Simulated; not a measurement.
# How Cu3SbS4 absorbs and reflects light, part 2 of 2

Aim: the dielectric function of Cu3SbS4, and the optical constants that follow from it.

DFT, PBEsol, plane-wave PAW, default files, scalar-relativistic, independent-particle optical response without local fields.

So far. Step 2 (Ground state and bands): There are states at the Fermi level within the smearing, so the occupations stay smeared and the carriers get a Drude term. The cell is left with a pressure of -1.6 GPa and forces up to 0.89 eV/Å, as it stands unrelaxed at this level.

## Step 3: Spectrum

With the density converged, the vertical transitions are summed over the zone.

This step: DFT, PBEsol, plane-wave PAW, default files, scalar-relativistic, independent-particle optical response without local fields.

input.yaml

```yaml
crystal:
  lattice:
    - [-2.69555, 2.69555, 5.38165]
    - [2.69555, -2.69555, 5.38165]
    - [2.69555, 2.69555, -5.38165]
  atoms:
    - { symbol: Sb, position: [0.0, 0.0, 0.0] }
    - { symbol: Cu, position: [0.5, 0.5, 0.0] }
    - { symbol: Cu, position: [0.75, 0.25, 0.5] }
    - { symbol: Cu, position: [0.25, 0.75, 0.5] }
    - { symbol: S, position: [0.87469, 0.38315, 0.0] }
    - { symbol: S, position: [0.12531, 0.12531, 0.50846] }
    - { symbol: S, position: [0.38315, 0.87469, 0.0] }
    - { symbol: S, position: [0.61685, 0.61685, 0.49154] }
kpoints:
  mp_grid: { grid: [6, 6, 6] }
scf:
  occupations: { method: fermi_dirac, width: 0.05 }
hamiltonian:
  xc: pbesol
  pseudopotentials: { kind: paw }
output:
  optics:
    e_range: [0, 20]
    de: 0.05
    sigma: 0.1
    drude_damping: 0.05
    nscf_kmesh: { grid: [8, 8, 8] }
    bands: { spectra_wanted_up_to: 20 }
```

Started as:

```sh
> dft run input.yaml --threads 4 --pin off --max-ram 16384MiB --backend cpu --events-out ev --progress --plain --runs-dir out
```

Numbers of over 12 decimals in the logs are rounded to 6 here.

The program printed:

```text
[...]
Crystal: 8 atoms, lattice volume = 156.412 Å³
Basis set: ecut = 420 eV, 3001 PW (Γ)
Bands: 58, of which v1, the nominal top of the filled ones, is band 48 counted from 1 (47 counted from 0)
Symmetry: 8 space group operations
[...]
k-points: 30 of 216 (time reversal used)
[...]
SCF iter   1: F=—  HF=-29715.845443 eV  |F-HF|=—  |Δ(HF+E_count)|=         —  Δρ=1.01e-2  dr2=1.11e-1  ethr=1.77e-3  ⟨swp⟩=6.6  Hψ=7086  notcnv=0  defer=14
[...]
SCF iter  14: F=-29715.819037 eV  HF=-29715.819037 eV  |F-HF|=7.28e-12  |Δ(HF+E_count)|=    0.00e0  Δρ=4.77e-8  dr2=3.30e-12  ethr=1.00e-12  ⟨swp⟩=7.7  Hψ=5918  notcnv=0
SCF 1 converged in 14 iterations: F = -29715.819037 eV  dr2 = 3.30e-12
[...]
NSCF: frozen V_eff on 59 k-points
output.optics: what the bands over the 131 summed would add to eps1, eps2 and the energy-loss function is held between a lower and an upper bound (9 Lanczos steps). eps1, eps2 and their loss function (loss_summed_bands) are given on every row as the summed bands alone make them. Along an axis, on a row where the two bounds hold the loss function to about 1 % of the greater of itself and 0.5 % of |1/eps|, its cell (loss_completed) is given, with the completed eps1 and eps2 that it is formed of (a cell that is left empty reads nan in the table and null in the record). The two bounds hold it so along every axis on all 400 rows up to 20.000 eV. [rest of the remark cut]
SCF converged after 14 iterations
Free energy (F): -29715.819037 eV
[...]
Internal energy: -29715.814790 eV  (E = F + TS)
E sigma→0 (E₀):  -29715.816913 eV
Entropy (-TS):   -0.004247 eV (-0.531 meV/atom)
Fermi energy:    8.668726 eV
[...]
--- Band table (eV; the first three rows and the last of 30) ---
  k-point 0: bands = [... 44 lower, 7.1273, 8.4289, 8.6223, 8.6444, 8.6444, 10.0948, 11.4988, 11.4988, ... 6 higher]
  k-point 1: bands = [... 44 lower, 7.4033, 7.6707, 8.2310, 8.5743, 9.1496, 10.7031, 11.3848, 11.4676, ... 6 higher]
  k-point 2: bands = [... 44 lower, 7.5640, 7.6404, 7.8969, 8.3646, 9.1169, 11.0568, 11.2209, 11.6816, ... 6 higher]
  k-point 29: bands = [... 44 lower, 7.4132, 7.4379, 7.6929, 7.6929, 9.5373, 10.1931, 10.2642, 10.2642, ... 6 higher]
```

Run time: 9.1 min. Hardware: 4 threads of Arm Neoverse V2, shared host; peak memory 4.1 GiB.

This step gave:

* main peak of the optical conductivity above 1 eV, first axis: 6.495 eV
* Drude plasma energy, first axis: 0.6078 eV
* bands summed: 131
* spectra valid up to: 29.24 eV
* program's estimate of the k-sum error in Im epsilon: 0.03 %
* electrons in the f-sum: 45.02

The Im ε has structure finer than the step of the table below, so its rows give means over 1 eV, whole bins alone (the curve runs from 0.3 to 20 eV). Peaks (eV: height): E ∥ x or y 0.8: 17.3, 3.5: 9.22, 6.5: 10.2; E ∥ z 1.0: 15.9, 2.0: 7.92, 3.0: 11.9, 3.6: 11.4, 6.5: 12.0, 8.7: 6.66.

The Im ε by photon energy; means over each step:

```csv
photon energy (eV),E ∥ x or y,E ∥ z
1,10.6,11.7
2,5.08,5.68
3,8.01,9.08
4,7.52,7.21
5,6.82,5.49
6,7.64,8.08
7,7.97,8.06
8,5.74,5.34
9,4.62,4.83
10,3.16,3.10
11,2.09,2.09
12,1.58,1.57
13,1.18,1.23
14,0.958,1.01
15,0.802,0.796
16,0.663,0.661
17,0.543,0.532
18,0.476,0.467
19,0.369,0.361
```

The Re ε by photon energy:

```csv
photon energy (eV),E ∥ x or y,E ∥ z
1,6.31,11.3
2,8.19,8.95
3,7.68,7.54
4,3.51,1.10
5,3.15,2.39
6,4.53,5.77
7,-1.48,-2.37
8,-0.424,0.00764
9,-2.49,-3.10
10,-2.09,-2.18
11,-1.72,-1.69
12,-1.24,-1.30
13,-0.788,-0.733
14,-0.602,-0.608
15,-0.379,-0.408
16,-0.304,-0.321
17,-0.0819,-0.0994
18,6.3e-4,-0.00806
19,0.0729,0.0983
20,0.190,0.209
```

Table of refractive index n and extinction k by photon energy:

```csv
photon energy (eV),"n, E ∥ x or y","k, E ∥ x or y","n, E ∥ z","k, E ∥ z"
1,3.10,1.81,3.92,2.03
2,2.98,0.835,3.22,1.20
3,3.13,1.46,3.27,1.77
4,2.37,1.45,1.88,1.56
5,2.39,1.60,2.05,1.34
6,2.55,1.40,2.79,1.42
7,1.79,2.16,1.62,2.23
8,1.68,1.80,1.60,1.59
9,1.13,1.94,1.06,2.06
10,0.924,1.72,0.859,1.71
11,0.714,1.49,0.691,1.47
12,0.635,1.28,0.607,1.29
13,0.563,1.05,0.605,1.05
14,0.520,0.934,0.555,0.957
15,0.500,0.793,0.491,0.806
16,0.452,0.713,0.454,0.726
17,0.488,0.566,0.477,0.572
18,0.483,0.482,0.487,0.495
19,0.469,0.383,0.488,0.374
20,0.514,0.273,0.541,0.290
```

The reflectivity at normal incidence has structure finer than the step of the table below, so its rows give means over 0.5 eV, whole bins alone (the curve runs from 0.3 to 20 eV). Peaks (eV: height): E ∥ x or y 0.75: 46.2, 2.95: 35.1, 5.00: 31.9, 6.95: 43.0, 9.00: 45.6, 10.45: 45.9; E ∥ z 0.95: 44.9, 3.20: 39.8, 3.70: 40.6, 6.80: 46.8, 9.00: 49.9, 9.95: 46.1, 12.20: 43.7.

The reflectivity at normal incidence by photon energy; means over each step:

```csv
photon energy (eV),E ∥ x or y (%),E ∥ z (%)
1.0,39.1,43.0
1.5,27.6,29.8
2.0,28.1,31.1
2.5,30.2,29.4
3.0,34.1,38.6
3.5,34.0,36.5
4.0,29.7,30.4
4.5,30.0,26.7
5.0,30.3,26.0
5.5,27.4,23.2
6.0,30.2,32.0
6.5,38.7,42.6
7.0,41.3,44.5
7.5,37.7,37.7
8.0,35.6,31.7
8.5,39.3,37.7
9.0,43.6,47.4
9.5,41.8,41.2
10.0,43.6,44.1
10.5,44.4,42.9
11.0,43.7,43.7
11.5,40.9,39.8
12.0,41.9,42.8
12.5,41.3,39.8
13.0,37.3,35.0
13.5,36.6,35.7
14.0,35.1,33.9
14.5,33.6,35.2
15.0,30.4,31.2
15.5,29.0,29.4
16.0,30.4,30.9
16.5,27.6,28.3
17.0,23.2,24.0
17.5,22.1,21.9
18.0,20.4,21.1
18.5,20.0,20.2
19.0,18.5,17.4
19.5,15.6,14.7
```

The loss function −Im 1/ε at q → 0 by energy loss; read off at these points:

```csv
energy loss (eV),E ∥ x or y,E ∥ z
0.50,0.0213,0.0216
1.00,0.0677,0.0418
1.50,0.0697,0.108
2.00,0.0542,0.0553
2.50,0.0469,0.0485
3.00,0.0641,0.0607
3.50,0.0797,0.0779
4.00,0.115,0.165
4.50,0.103,0.109
5.00,0.112,0.153
5.50,0.126,0.105
6.00,0.100,0.0823
6.50,0.0949,0.0823
7.00,0.125,0.125
7.50,0.163,0.175
8.00,0.165,0.197
8.50,0.170,0.155
9.00,0.172,0.152
9.50,0.215,0.227
10.00,0.220,0.220
10.50,0.251,0.258
11.00,0.284,0.291
11.50,0.368,0.379
12.00,0.388,0.378
12.50,0.478,0.508
13.00,0.585,0.591
13.50,0.630,0.619
14.00,0.744,0.709
14.50,0.905,0.851
15.00,1.03,0.998
15.50,1.11,1.12
16.00,1.27,1.23
16.50,1.60,1.64
17.00,1.77,1.77
17.50,1.84,1.96
18.00,2.15,2.07
18.50,2.32,2.50
19.00,2.67,2.56
19.35,2.68,2.66
19.50,2.67,2.59
20.00,2.44,2.21
```

From ε follow the optical constants at some laser and lamp lines:

```csv
wavelength (nm),n xy,k xy,R (%) xy,1/α xy,n z,k z,R (%) z,1/α z
1550,4.10,2.112,46.2,58 nm,4.39,1.409,43.4,88 nm
1064,2.91,1.531,34.0,55 nm,3.27,1.977,40.9,43 nm
633,2.97,0.840,27.8,60 nm,3.27,1.113,32.8,45 nm
365,2.95,1.527,34.2,19 nm,2.66,1.526,32.4,19 nm
308,2.36,1.409,28.9,17 nm,1.89,1.488,28.5,16 nm
248,2.39,1.599,31.9,12 nm,2.05,1.344,26.2,15 nm
193,2.58,1.976,38.3,7.8 nm,2.73,2.147,41.1,7.2 nm
```

A polished face would reflect 29 % of daylight and look faintly violet (CIE x = 0.305, y = 0.309 under D65).

## Step 4: What came out

```json
{"gap on the path": "0 eV", "main peak of the optical conductivity above 1 eV, first axis": "6.49 eV", "Drude plasma energy, first axis": "0.608 eV"}
```

In words: At this level (PBEsol, independent particles) Cu3SbS4 is a semimetal or has a tiny gap, with few carriers whose number hangs on mesh and smearing, and a Drude plasma energy of 0.6 eV along x, 0.6 eV along y and 0.6 eV along z; it reflects 29 % at 550 nm for E ∥ x. Along x the bare Drude plasma energy is 0.6 eV; Re ε first rises through zero at 0.12 eV, far lower, because interband transitions screen the carriers. Im ε is 17 there, so the loss peak at that energy is weak. A polished face would reflect 29 % of daylight and look faintly violet (CIE x = 0.305, y = 0.309 under D65). In the base run ε includes the program's bounded estimate of what the bands above those summed add. The carriers' damping of 0.05 eV is typed, not computed; at 0.8 eV the carriers give 0 % of Im ε along the first axis; the rest comes from the sum over bands, which at low energy also holds close bands and the noise of the mesh. The run has no spin polarisation; magnetic order or correlation, untested here, could change the spectrum. Spin-orbit coupling is left out although heavy atoms are present. Bands touch or overlap by little at this level, so the carriers are few and their weight hangs on smearing, mesh and functional. The Fermi-Dirac width of 0.05 eV acts as an electron temperature of 580 K in the carriers' term. Besides steps told in other documents, this task had 1 step that ran out of time; those not told in a step above aren't shown.

[Logs are printed without paths, hosts, clocks, repeated set-up lines and the standing remarks that a program may print on its own settings, such as how far it seeks lower states.]

[Hosts, paths, dates, database ids (printed as entryN), source tags and the programs' standing remarks are cut or masked in the printed files.]
